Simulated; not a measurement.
**Sc_Si in SiC (F-43m), charge −1**

One charge state (−1) of a substitutional impurity in SiC (F-43m), run in a cell of 54 host atoms with 1 Si taken out and 1 Sc put in.

Method: plane-wave PAW DFT, r2SCAN; relaxation and single points of a defect supercell at fixed charge in a uniform background.

## 1. The starting structure

The cell holds 54 atoms: 26 Si, 27 C and 1 Sc. Cell: a = 9.242 Å, b = 9.242 Å, c = 9.242 Å, α = 60.0°, β = 60.0°, γ = 60.0°. It derives from SiC (space group F-43m). Nearest the centre at fractional (0.333, 0.667, 0.667): Sc35 at 0.00 Å, C30 at 1.89 Å, C34 at 1.89 Å, C36 at 1.89 Å, C18 at 1.89 Å, Si25 at 3.08 Å, Si23 at 3.08 Å, Si13 at 3.08 Å. The cell carries charge −1.

Known beforehand: the electronic dielectric constant, 7.06, and the static one, 10.43, computed on the host (DFPT, PBEsol, on the r2SCAN cell), and a cell off the functional's own equilibrium shifts the ionic part.

The cell's shortest repeat is 9.2 Å.

The total moment is held at 2 μB.

## 2. Geometry, r2SCAN

Each atom starts 0.05 Å or so off its site in a random direction: a symmetric start keeps its symmetry, and would miss off-centre moves and Jahn–Teller distortions. Forces are taken on a 2×2×2 shifted mesh. The cell holds 1 electron more than the neutral one, with a uniform background that keeps it neutral on the whole. The moment is locked at 2 μB to get this spin state; other moments, where tried, are runs of their own.

qm1_M2.relax/input.yaml reads:

```yaml
crystal:
  lattice:
    - [0.0, 6.53488873, 6.53488873]
    - [6.53488873, 0.0, 6.53488873]
    - [6.53488873, 6.53488873, 0.0]
  atoms:
    - { symbol: Si, position: [0.0, 0.0, 0.0] }
    - { symbol: C, position: [0.08333333, 0.08333333, 0.08333333] }
    - { symbol: Si, position: [0.0, 0.0, 0.33333333] }
    - { symbol: C, position: [0.08333333, 0.08333333, 0.41666667] }
    - { symbol: Si, position: [0.0, 0.0, 0.66666667] }
    - { symbol: C, position: [0.08333333, 0.08333333, 0.75] }
    - { symbol: Si, position: [0.0, 0.33333333, 0.0] }
    - { symbol: C, position: [0.08333333, 0.41666667, 0.08333333] }
    - { symbol: Si, position: [0.0, 0.33333333, 0.33333333] }
    - { symbol: C, position: [0.08333333, 0.41666667, 0.41666667] }
    - { symbol: Si, position: [0.0, 0.33333333, 0.66666667] }
    - { symbol: C, position: [0.08333333, 0.41666667, 0.75] }
    - { symbol: Si, position: [0.0, 0.66666667, 0.0] }
    - { symbol: C, position: [0.08333333, 0.75, 0.08333333] }
    - { symbol: Si, position: [0.0, 0.66666667, 0.33333333] }
    - { symbol: C, position: [0.08333333, 0.75, 0.41666667] }
    - { symbol: Si, position: [0.0, 0.66666667, 0.66666667] }
    - { symbol: C, position: [0.08333333, 0.75, 0.75] }
    - { symbol: Si, position: [0.33333333, 0.0, 0.0] }
    - { symbol: C, position: [0.41666667, 0.08333333, 0.08333333] }
    - { symbol: Si, position: [0.33333333, 0.0, 0.33333333] }
    - { symbol: C, position: [0.41666667, 0.08333333, 0.41666667] }
    - { symbol: Si, position: [0.33333333, 0.0, 0.66666667] }
    - { symbol: C, position: [0.41666667, 0.08333333, 0.75] }
    - { symbol: Si, position: [0.33333333, 0.33333333, 0.0] }
    - { symbol: C, position: [0.41666667, 0.41666667, 0.08333333] }
    - { symbol: Si, position: [0.33333333, 0.33333333, 0.33333333] }
    - { symbol: C, position: [0.41666667, 0.41666667, 0.41666667] }
    - { symbol: Si, position: [0.33333333, 0.33333333, 0.66666667] }
    - { symbol: C, position: [0.41666667, 0.41666667, 0.75] }
    - { symbol: Si, position: [0.33333333, 0.66666667, 0.0] }
    - { symbol: C, position: [0.41666667, 0.75, 0.08333333] }
    - { symbol: Si, position: [0.33333333, 0.66666667, 0.33333333] }
    - { symbol: C, position: [0.41666667, 0.75, 0.41666667] }
    - { symbol: Sc, position: [0.33333333, 0.66666667, 0.66666667] }
    - { symbol: C, position: [0.41666667, 0.75, 0.75] }
    - { symbol: Si, position: [0.66666667, 0.0, 0.0] }
    - { symbol: C, position: [0.75, 0.08333333, 0.08333333] }
    - { symbol: Si, position: [0.66666667, 0.0, 0.33333333] }
    - { symbol: C, position: [0.75, 0.08333333, 0.41666667] }
    - { symbol: Si, position: [0.66666667, 0.0, 0.66666667] }
    - { symbol: C, position: [0.75, 0.08333333, 0.75] }
    - { symbol: Si, position: [0.66666667, 0.33333333, 0.0] }
    - { symbol: C, position: [0.75, 0.41666667, 0.08333333] }
    - { symbol: Si, position: [0.66666667, 0.33333333, 0.33333333] }
    - { symbol: C, position: [0.75, 0.41666667, 0.41666667] }
    - { symbol: Si, position: [0.66666667, 0.33333333, 0.66666667] }
    - { symbol: C, position: [0.75, 0.41666667, 0.75] }
    - { symbol: Si, position: [0.66666667, 0.66666667, 0.0] }
    - { symbol: C, position: [0.75, 0.75, 0.08333333] }
    - { symbol: Si, position: [0.66666667, 0.66666667, 0.33333333] }
    - { symbol: C, position: [0.75, 0.75, 0.41666667] }
    - { symbol: Si, position: [0.66666667, 0.66666667, 0.66666667] }
    - { symbol: C, position: [0.75, 0.75, 0.75] }
  host:
    repeats: [3, 3, 3]
    atoms:
      - { symbol: Si, position: [0.0, 0.0, 0.0] }
      - { symbol: C, position: [0.25, 0.25, 0.25] }
total_charge: -1
basis:
  ecutwfc: 500
  xc_grid: 2
hamiltonian:
  xc: r2scan
  pseudopotentials: { kind: paw, paw: { folder: soft_1 } }
kpoints:
  mp_grid: { grid: [2, 2, 2], shift: [0.5, 0.5, 0.5] }
magnetization:
  spin_polarized: true
  initial_magnetization: 2
  spin_locking: { lock_magnetization: hard }
scf:
  occupations: { method: fixed }
  max_iter: 80
output:
  forces: true
  charged_corrections:
    epsilon: 7.06
    static_epsilon: 10.43
    defect_position: [0.333333, 0.666667, 0.666667]
relax:
  f_tol: 0.02
  max_steps: 80
  random_displacement: { amplitude: 0.05, seed: 1458 }
checkpoint:
  write: "../qm1_M2.relax.run"
  compress: false
  write_wavefunctions: true
  write_every: 100000
```

Started as:

```sh
$ dft run input.yaml --threads 4 --pin off --max-ram 7536MiB --backend cpu --events-out ev --progress --plain --runs-dir out
```

Numbers of over 12 decimals in the logs are rounded to 6 here.

The log of the run:

```text
[... repeated set-up lines and file paths are left out, and long positions are rounded to six places ...]
Warning: This run holds its total moment fixed (magnetization.spin_locking.lock_magnetization: hard) and mixes its density by anderson or broyden (scf.mixing.algorithm, typed or taken by auto). [...]
Engine: dft, aarch64-unknown-linux-gnu
Pseudopotentials: kind: paw
Pseudopotential: Si, paw, valence charge 4, recommended cutoff 500 eV (meta_gga), soft_1/Si.paw
Pseudopotential: C, paw, valence charge 4, recommended cutoff 500 eV (meta_gga), soft_1/C.paw
Pseudopotential: Sc, paw, valence charge 11, recommended cutoff 500 eV (meta_gga), soft_1/Sc.paw
Functional definition: r2SCAN
  parameter k0 = 0.174
  parameter k1 = 0.065
  parameter a1 = 4.9479
  exchange = r2scan_x(k0 = k0, k1 = k1, a1 = a1)
  correlation = r2scan_c
Crystal: 54 atoms, lattice volume = 558.142 Å³
Basis set: ecut = 500 eV, 14163 PW (Γ), exchange–correlation on 144×144×144 points (8 copies of the dense FFT grid, shifted against one another)
Bands: 167, of which v1, the nominal top of the filled ones, is band 112 counted from 1 (111 counted from 0)
Symmetry: 1 space group operations
k-points: 4 of 8 (time reversal used)
Non-local potential: Si, projectors of the file, l = 0: 2, l = 1: 2, l = 2: 1
Non-local potential: C, projectors of the file, l = 0: 2, l = 1: 2, l = 2: 1
Non-local potential: Sc, projectors of the file, l = 0: 3, l = 1: 2, l = 2: 3, l = 3: 1
PAW form: soft (Blöchl's): semilocal exchange-correlation on the pseudo side does not see the compensation charge
PAW frozen core: Si, regenerated for the run's functional (the file was generated under x = pbe(κ = 0.804, μ = 0.219515), c = pbe(β = 0.066725))
PAW frozen core: C, regenerated for the run's functional (the file was generated under x = pbe(κ = 0.804, μ = 0.219515), c = pbe(β = 0.066725))
PAW frozen core: Sc, regenerated for the run's functional (the file was generated under x = pbe(κ = 0.804, μ = 0.219515), c = pbe(β = 0.066725))
PAW one-centre angular grid: Si, 302 points (default); XC on 160 Gauss nodes
PAW one-centre angular grid: C, 302 points (default); XC on 219 of its mesh's 2255 points in the sphere
PAW one-centre angular grid: Sc, 590 points (default); XC on 224 Gauss nodes
Initial density: superposition of atomic densities (chi_scale 0.1, normalization cell, long waves kept (reshape's long-wave potential 0.17 eV rms))
Starting moments: Σ|m| = 2 μB on 54 of 54 sites
Initial wavefunctions: pseudopotential atomic-orbital guess
Functional: x = r2scan, c = r2scan; τ floored in thin density (d = 2e-4 eV/Å³)
SCF iter   1: F=—  HF=-25589.706032 eV  |F-HF|=—  |Δ(HF+E_count)|=         —  Δρ=7.44e-2 (↑7.44e-2 ↓7.16e-2)  dr2=1.76e2  dr2_τ=3.86e0  dr2_m=2.17e-1  M=2.000 μB ∫|m|=2.000 μB  β_m=1.20  ethr=3.10e-3  ⟨swp⟩=4.5  Hψ=4636  notcnv=0  defer=414
preconditioner: auto → Resta (q_TF=auto, 2.343 Å⁻¹)  ε∞=4.0  [insulator: Δε(μ)=0.078 eV  Ē_g=13.302 eV  n_scr=112 (ndim 8)  ℏωp=23.1 eV  f_vac=0.000  ε∞_Penn≈4.0]
spin=Collinear: Resta preconditioning applied to the charge; magnetization (m = ρ↑ − ρ↓) channel mixes plain (no charge-response kernel on spin).
SCF iter   2: F=—  HF=-25557.345813 eV  |F-HF|=—  |Δ(HF+E_count)|=    3.24e1  Δρ=4.29e-2 (↑4.29e-2 ↓4.28e-2)  dr2=5.13e1  dr2_τ=2.24e-1  dr2_m=2.63e-1  M=2.000 μB ∫|m|=2.017 μB  β_m=1.20  ethr=3.10e-3  ⟨swp⟩=3.0  Hψ=2384  notcnv=0  defer=418  κ⁻¹=1.0e0(r=1)
SCF iter   3: F=—  HF=-25547.953633 eV  |F-HF|=—  |Δ(HF+E_count)|=    9.39e0  Δρ=2.14e-2 (↑1.90e-2 ↓2.14e-2)  dr2=6.36e0  dr2_τ=4.95e-2  dr2_m=4.13e-1  M=2.000 μB ∫|m|=2.102 μB  β_m=1.20  ethr=3.10e-3  ⟨swp⟩=3.0  Hψ=2548  notcnv=0  defer=422  κ⁻¹=1.1e-1(r=2)
SCF iter   4: F=—  HF=-25548.457658 eV  |F-HF|=—  |Δ(HF+E_count)|=   5.04e-1  Δρ=1.21e-2 (↑1.21e-2 ↓1.20e-2)  dr2=2.24e0  dr2_τ=1.02e-2  dr2_m=1.60e-2  M=2.000 μB ∫|m|=2.062 μB  β_m=1.20  ethr=2.84e-3  ⟨swp⟩=2.9  Hψ=2249  notcnv=0  defer=422  κ⁻¹=1.7e-2(r=3)
SCF iter   5: F=—  HF=-25548.666563 eV  |F-HF|=—  |Δ(HF+E_count)|=   2.09e-1  Δρ=6.53e-3 (↑6.53e-3 ↓6.41e-3)  dr2=5.40e-1  dr2_τ=4.45e-3  dr2_m=3.45e-3  M=2.000 μB ∫|m|=2.074 μB  β_m=1.20  ethr=1.00e-3  ⟨swp⟩=3.0  Hψ=1845  notcnv=0  defer=424  κ⁻¹=5.2e-3(r=4)
SCF iter   6: F=—  HF=-25548.775839 eV  |F-HF|=—  |Δ(HF+E_count)|=   1.09e-1  Δρ=3.64e-3 (↑2.78e-3 ↓3.64e-3)  dr2=1.96e-1  dr2_τ=1.43e-3  dr2_m=6.50e-3  M=2.000 μB ∫|m|=2.063 μB  β_m=1.20  ethr=2.41e-4  ⟨swp⟩=2.1  Hψ=1129  notcnv=0  defer=424  κ⁻¹=6.9e-4(r=5)
SCF iter   7: F=—  HF=-25548.788568 eV  |F-HF|=—  |Δ(HF+E_count)|=   1.27e-2  Δρ=2.96e-3 (↑2.03e-3 ↓2.96e-3)  dr2=1.42e-1  dr2_τ=6.72e-4  dr2_m=3.72e-3  M=2.000 μB ∫|m|=2.045 μB  β_m=1.20  ethr=8.74e-5  ⟨swp⟩=2.5  Hψ=1846  notcnv=0  defer=424  κ⁻¹=1.3e-4(r=6)
SCF iter   8: F=—  HF=-25548.782892 eV  |F-HF|=—  |Δ(HF+E_count)|=   5.68e-3  Δρ=1.32e-3 (↑1.32e-3 ↓1.24e-3)  dr2=2.19e-2  dr2_τ=3.60e-4  dr2_m=1.31e-3  M=2.000 μB ∫|m|=2.037 μB  β_m=1.20  ethr=6.32e-5  ⟨swp⟩=3.0  Hψ=2028  notcnv=0  defer=424  κ⁻¹=9.1e-5(r=7)
SCF iter   9: F=—  HF=-25548.790645 eV  |F-HF|=—  |Δ(HF+E_count)|=   7.75e-3  Δρ=1.80e-3 (↑5.99e-4 ↓1.80e-3)  dr2=3.62e-2  dr2_τ=5.84e-4  dr2_m=4.76e-3  M=2.000 μB ∫|m|=2.036 μB  β_m=1.20  ethr=9.78e-6  ⟨swp⟩=3.1  Hψ=1940  notcnv=0  defer=424  κ⁻¹=4.2e-5(r=8)
SCF iter  10: F=—  HF=-25548.792837 eV  |F-HF|=—  |Δ(HF+E_count)|=   2.19e-3  Δρ=6.98e-4 (↑3.43e-4 ↓6.98e-4)  dr2=6.07e-3  dr2_τ=8.29e-5  dr2_m=6.16e-4  M=2.000 μB ∫|m|=2.037 μB  β_m=1.20  ethr=9.78e-6  ⟨swp⟩=3.0  Hψ=1900  notcnv=0  defer=424  κ⁻¹=2.6e-5(r=8)
SCF iter  11: F=—  HF=-25548.793061 eV  |F-HF|=—  |Δ(HF+E_count)|=   2.23e-4  Δρ=2.33e-4 (↑2.18e-4 ↓2.33e-4)  dr2=6.15e-4  dr2_τ=5.50e-6  dr2_m=1.41e-5  M=2.000 μB ∫|m|=2.041 μB  β_m=1.20  ethr=2.71e-6  ⟨swp⟩=3.0  Hψ=2143  notcnv=0  defer=424  κ⁻¹=5.1e-5(r=8)
SCF iter  12: F=—  HF=-25548.793238 eV  |F-HF|=—  |Δ(HF+E_count)|=   1.77e-4  Δρ=1.24e-4 (↑1.19e-4 ↓1.24e-4)  dr2=1.69e-4  dr2_τ=1.68e-6  dr2_m=3.88e-6  M=2.000 μB ∫|m|=2.042 μB  β_m=1.20  ethr=2.74e-7  ⟨swp⟩=2.4  Hψ=1748  notcnv=0  defer=424  κ⁻¹=7.8e-5(r=8)
SCF iter  13: F=—  HF=-25548.793325 eV  |F-HF|=—  |Δ(HF+E_count)|=   8.70e-5  Δρ=4.79e-5 (↑3.64e-5 ↓4.79e-5)  dr2=2.98e-5  dr2_τ=3.50e-7  dr2_m=1.76e-6  M=2.000 μB ∫|m|=2.042 μB  β_m=1.20  ethr=7.55e-8  ⟨swp⟩=2.0  Hψ=1728  notcnv=0  defer=424  κ⁻¹=3.4e-5(r=8)
SCF iter  14: F=—  HF=-25548.793333 eV  |F-HF|=—  |Δ(HF+E_count)|=   8.06e-6  Δρ=2.03e-5 (↑1.60e-5 ↓2.03e-5)  dr2=6.32e-6  dr2_τ=6.37e-8  dr2_m=3.45e-7  M=2.000 μB ∫|m|=2.041 μB  β_m=1.20  ethr=4.46e-9  ⟨swp⟩=4.0  Hψ=3729  notcnv=0  κ⁻¹=4.6e-5(r=8)
[...]
SCF iter   3: F=—  HF=-25552.610333 eV  |F-HF|=—  |Δ(HF+E_count)|=   4.98e-6  Δρ=4.66e-5 (↑4.50e-5 ↓4.66e-5)  dr2=3.39e-5  dr2_τ=2.13e-7  dr2_m=1.33e-7  M=2.000 μB ∫|m|=2.073 μB  β_m=1.20  ethr=5.26e-8  ⟨swp⟩=2.9  Hψ=1804  notcnv=0  defer=417  κ⁻¹=1.3e-1(r=2)
SCF iter   4: F=—  HF=-25552.610099 eV  |F-HF|=—  |Δ(HF+E_count)|=   2.34e-4  Δρ=2.45e-5 (↑2.45e-5 ↓2.36e-5)  dr2=1.01e-5  dr2_τ=7.06e-8  dr2_m=1.08e-8  M=2.000 μB ∫|m|=2.073 μB  β_m=1.20  ethr=1.51e-8  ⟨swp⟩=2.5  Hψ=1657  notcnv=0  defer=404  κ⁻¹=1.5e-2(r=3)
SCF iter   5: F=—  HF=-25552.610100 eV  |F-HF|=—  |Δ(HF+E_count)|=   8.38e-7  Δρ=9.24e-6 (↑7.73e-6 ↓9.24e-6)  dr2=1.22e-6  dr2_τ=1.05e-8  dr2_m=3.32e-8  M=2.000 μB ∫|m|=2.073 μB  β_m=1.20  ethr=4.49e-9  ⟨swp⟩=2.0  Hψ=1826  notcnv=0  defer=404  κ⁻¹=9.5e-4(r=4)
SCF iter   6: F=—  HF=-25552.610100 eV  |F-HF|=—  |Δ(HF+E_count)|=   1.90e-7  Δρ=4.56e-6 (↑4.21e-6 ↓4.56e-6)  dr2=3.25e-7  dr2_τ=2.12e-9  dr2_m=2.86e-9  M=2.000 μB ∫|m|=2.073 μB  β_m=1.20  ethr=5.43e-10  ⟨swp⟩=2.0  Hψ=1821  notcnv=0  defer=404  κ⁻¹=5.0e-4(r=5)
SCF iter   7: F=—  HF=-25552.610100 eV  |F-HF|=—  |Δ(HF+E_count)|=   9.35e-8  Δρ=2.05e-6 (↑1.78e-6 ↓2.05e-6)  dr2=5.82e-8  dr2_τ=8.53e-10  dr2_m=3.76e-9  M=2.000 μB ∫|m|=2.073 μB  β_m=1.20  ethr=4.46e-11  ⟨swp⟩=4.0  Hψ=3812  notcnv=0  κ⁻¹=1.1e-4(r=6)
SCF iter   8: F=-25552.610100 eV  HF=-25552.610100 eV  |F-HF|=4.07e-9  |Δ(HF+E_count)|=   2.10e-8  Δρ=9.34e-7 (↑9.06e-7 ↓9.34e-7)  dr2=1.16e-8  dr2_τ=1.18e-10  dr2_m=2.68e-10  M=2.000 μB ∫|m|=2.073 μB  ethr=2.60e-11  ⟨swp⟩=4.0  Hψ=3220  notcnv=0
SCF 6 converged in 8 iterations: F = -25552.610100 eV  dr2 = 1.16e-8
relax step   6: F+E_penalty+E_count = -25552.61010000 eV  Δ(F+E_penalty+E_count) = -3.364e-4 eV  max|allowed force component| = 7.981e-3 eV/Å  Δτ_max = 0.0044 Å  (8 SCF iters, accepted)
NSCF: frozen V_eff on 4 k-points
the band table was solved once a step of the walk had ended and its energy, with any forces and stress, was formed, with the checks that follow a solve (7942 applications of the Hamiltonian). They found nothing against the state; [...]
iter 1 solved again at ethr=5.16e-12 eV; its pass at ethr=3.10e-3 eV (dr2=1.16e-8 eV) is discarded
SCF iter   1: F=—  HF=-25552.610100 eV  |F-HF|=—  |Δ(HF+E_count)|=         —  Δρ=9.34e-7 (↑9.06e-7 ↓9.34e-7)  dr2=1.16e-8  dr2_τ=1.18e-10  dr2_m=2.67e-10  M=2.000 μB ∫|m|=2.073 μB  β_m=1.20  ethr=5.16e-12  ⟨swp⟩=1.0  Hψ=3736  notcnv=0
SCF iter   2: F=-25552.610100 eV  HF=-25552.610100 eV  |F-HF|=2.55e-9  |Δ(HF+E_count)|=   2.83e-9  Δρ=6.65e-7 (↑6.48e-7 ↓6.65e-7)  dr2=6.31e-9  dr2_τ=4.71e-11  dr2_m=2.67e-11  M=2.000 μB ∫|m|=2.073 μB  ethr=5.16e-12  ⟨swp⟩=3.0  Hψ=2485  notcnv=0
SCF 7 converged in 2 iterations: F = -25552.610100 eV  dr2 = 6.31e-9
NSCF: frozen V_eff on 4 k-points
the band table was solved once a step of the walk had ended and its energy, with any forces and stress, was formed, with the checks that follow a solve (4940 applications of the Hamiltonian). They found nothing against the state; [...]
SCF converged after 2 iterations
Stability not checked: this state was not tested for a lower state beside it, because the mixer in use, unlike msr1, does not test its closes by its own steps (another_mixer; see scf.mixing.algorithm and scf.lower_state_search)
Magnetization: 2.0000 μB (113.0000 up, 111.0000 down)
Absolute magnetization: 2.0753 μB (∫|ρ↑−ρ↓|, with the PAW one-centre terms)
Spin contamination: 0.0066 ħ² per cell (⟨S²⟩ above its minimum at these occupations)
Per-site moments (μB) at R_I (Å): [(0.00401622, 0.778147), (0.00327266, 0.777655), (0.00396967, 0.777219), [... 51 left out ...]
Free energy (F): -25552.610100 eV
Harris-Foulkes:  -25552.610100 eV  (|F-HF|=2.55e-9)
Internal energy: -25552.610100 eV  (E = F + TS)
E sigma→0 (E₀):  -25552.610100 eV
Fermi energy:    11.117362 (↑ 12.192853, ↓ 9.696673) eV
--- Per-component energies (eV) ---
  E_band       = 554.834804
  E_kinetic    = 3811.472179
  E_local      = -3535.333606  (includes V_loc(G=0)·N_el)
  E_nonlocal   = 1314.984785
  E_hartree    = 1254.611617
  E_xc         = -2783.220502
  E_vxc        = -3266.584987  (∫ρ·V_xc dr)
  E_paw        = -17220.971231  (= ΣΔE_a)
  E_vpaw       = -433.665775  (= ΣTr[D̂ρ^β])
  E_aug_tail   = 0.000395  (compensation charges beyond the density's cutoff)
  E_vtau       = 154.738612  (kinetic-family band-sum trace: ∫τ·v_τ [+ j·A + Jᵃ·Aᵃ] dr)
  E_ewald      = -8391.259091
  E_core_change = -2.894647  (= ΣΔE_core)
  E_smearing   = -0.000000  (= −TS)
  E_closure    = 0.000000  (closes the sum)
  E_deformation_potential = -18.364788  (in the stress; not in F)
  Σ components = -25552.610100   (vs F -25552.610100, Δ=0.00e0)
--- Forces (eV/Å), atoms counted from 1 ---
  atom   1  Si     0.00207417     0.00044295     0.00023592
  atom   2  C      0.00170726    -0.00237627    -0.00267584
  [... 2 atoms left out ...]
  atom   5  Si     0.00099931     0.00159090    -0.00361214
  [... 7 atoms left out ...]
  atom  13  Si     0.00043174    -0.00357763     0.00143497
  [... 4 atoms left out ...]
  atom  18  C     -0.00497146    -0.00525083    -0.00111085
  [... 4 atoms left out ...]
  atom  23  Si     0.00036519    -0.00416981     0.00087232
  [... 6 atoms left out ...]
  atom  30  C      0.00735446    -0.00620736    -0.00251821
  atom  31  Si     0.00169761     0.00021153    -0.00178958
  [... 2 atoms left out ...]
  atom  34  C      0.00730941    -0.00060673    -0.00727275
  atom  35  Sc    -0.00327873     0.00680363     0.00567679
  atom  36  C      0.00066924    -0.00247952    -0.00171314
  [... 16 atoms left out ...]
  atom  53  Si     0.00126271     0.00108540     0.00271795
  [... 1 atom left out ...]
  max |Σ_I F_I| component: 4.60e-3 eV/Å
--- Charged-cell corrections in eV (Makov–Payne, q = -1.000 e, ε = 10.430) ---
  F (periodic)     = -25552.610100  (uncorrected; the corrections below are reported, never added to it)
  E_corr1          = +0.242156  (monopole, q²α_M/2εL)
  F Makov-Payne    = -25552.367944  (F + E_corr1; no measured alignment; for a localised charge, not one spread in a band: unchecked)
  no potential alignment in this run, which stands beside a crystal: run the host's input off dft write-host-input, and read the two finished runs by dft place-levels (neither reads a slab, a wire or a sheet, whose cell leaves a vacuum)
--- Band table (eV; the first three rows and the last of 8) ---
  k-point 0 ↑: bands = ["-39.8414", "-17.8004", "-17.6491", "-17.6474", [... 159 left out ...] "18.1406", "18.1506", "18.4209", "18.6536"]
  k-point 1 ↑: bands = ["-39.8414", "-17.8004", "-17.6491", "-17.6474", [... 159 left out ...] "18.0945", "18.1443", "18.1838", "18.2635"]
  [... further k-points left out ...]
--- Relaxed structure (6 steps of the walk, 6 accepted, 0 SCFs on fresh bases) ---
  F+E_penalty+E_count = -25552.61010000 eV   max|allowed force component| = 7.981e-3 eV/Å
  atoms:
    - { symbol: Si, position: [0.001367, -0.000868, 0.000136] }
    - { symbol: C, position: [0.084798, 0.082418, 0.083414] }
    [... 2 atoms left out ...]
    - { symbol: Si, position: [-0.003517, 0.007058, 0.665048] }
    [... 7 atoms left out ...]
    - { symbol: Si, position: [-0.003508, 0.664021, 0.008092] }
    [... 4 atoms left out ...]
    - { symbol: C, position: [0.038194, 0.764396, 0.765462] }
    [... 4 atoms left out ...]
    - { symbol: Si, position: [0.336357, -0.000987, 0.667336] }
    [... 6 atoms left out ...]
    - { symbol: C, position: [0.425652, 0.394014, 0.757041] }
    - { symbol: Si, position: [0.336360, 0.666313, 1.4860574372277391e-5] }
    [... 2 atoms left out ...]
    - { symbol: C, position: [0.425693, 0.756060, 0.394935] }
    - { symbol: Sc, position: [0.320444, 0.671193, 0.672105] }
    - { symbol: C, position: [0.426568, 0.756482, 0.757491] }
    [... 16 atoms left out ...]
    - { symbol: Si, position: [0.667642, 0.665752, 0.666759] }
    [... 1 atom left out ...]
```

Elapsed: 5.6 min, on 4 threads of Arm Neoverse V2, shared host; peak memory 3.4 GiB.

Step by step:

| step | energy less that of the first step (eV) | largest force component (eV/Å) |
| --- | --- | --- |
| 1 | 0.0000 | 4.5640 |
| 2 | -3.1871 | 1.5764 |
| 3 | -3.6878 | 0.6305 |
| 4 | -3.8101 | 0.1946 |
| 5 | -3.8164 | 0.0444 |
| 6 | -3.8168 | 0.0080 |

The atoms that moved most (Å, from the sites as typed, ahead of the random displacement, the mean shift of all atoms taken out):

| atom | dx | dy | dz | length |
| --- | --- | --- | --- | --- |
| C18 | 0.196 | -0.199 | -0.199 | 0.343 |
| C36 | 0.092 | 0.109 | 0.109 | 0.179 |
| C34 | -0.102 | -0.088 | 0.100 | 0.168 |
| C30 | -0.101 | 0.100 | -0.088 | 0.167 |
| Sc35 | 0.066 | -0.054 | -0.053 | 0.100 |
| Si17 | -0.029 | -0.037 | -0.037 | 0.060 |
| Si13 | 0.036 | 0.025 | -0.039 | 0.059 |
| Si5 | 0.036 | -0.039 | 0.025 | 0.058 |

The largest force component ends at 0.0080 eV/Å, within the tolerance of 0.02 eV/Å. The energy fell by 3.82 eV, counted from the randomly displaced start.

Neighbours of Sc35 at the end:

| atom | distance (Å) |
| --- | --- |
| C36 | 2.092 |
| C34 | 2.094 |
| C30 | 2.094 |
| C18 | 2.130 |
| Si5 | 3.050 |
| Si13 | 3.051 |
| Si17 | 3.058 |
| Si23 | 3.083 |
| Si31 | 3.084 |
| Si21 | 3.088 |
| Si25 | 3.089 |
| Si33 | 3.096 |
| Si29 | 3.096 |

(Part 1 of 2 ends here.)

[Logs are printed without paths, hosts, clocks, repeated set-up lines and the standing remarks that a program may print on its own settings, such as how far it seeks lower states.]

[Hosts, paths, dates, database ids (printed as entryN), source tags and the programs' standing remarks are cut or masked in the printed files.]

[A defect's name tells the site on which it was built; relaxed atoms can leave that site.]

[For some hosts the program warned that the k-mesh of the response run may be too coarse for force constants and the static dielectric constant; such warnings are not shown here.]
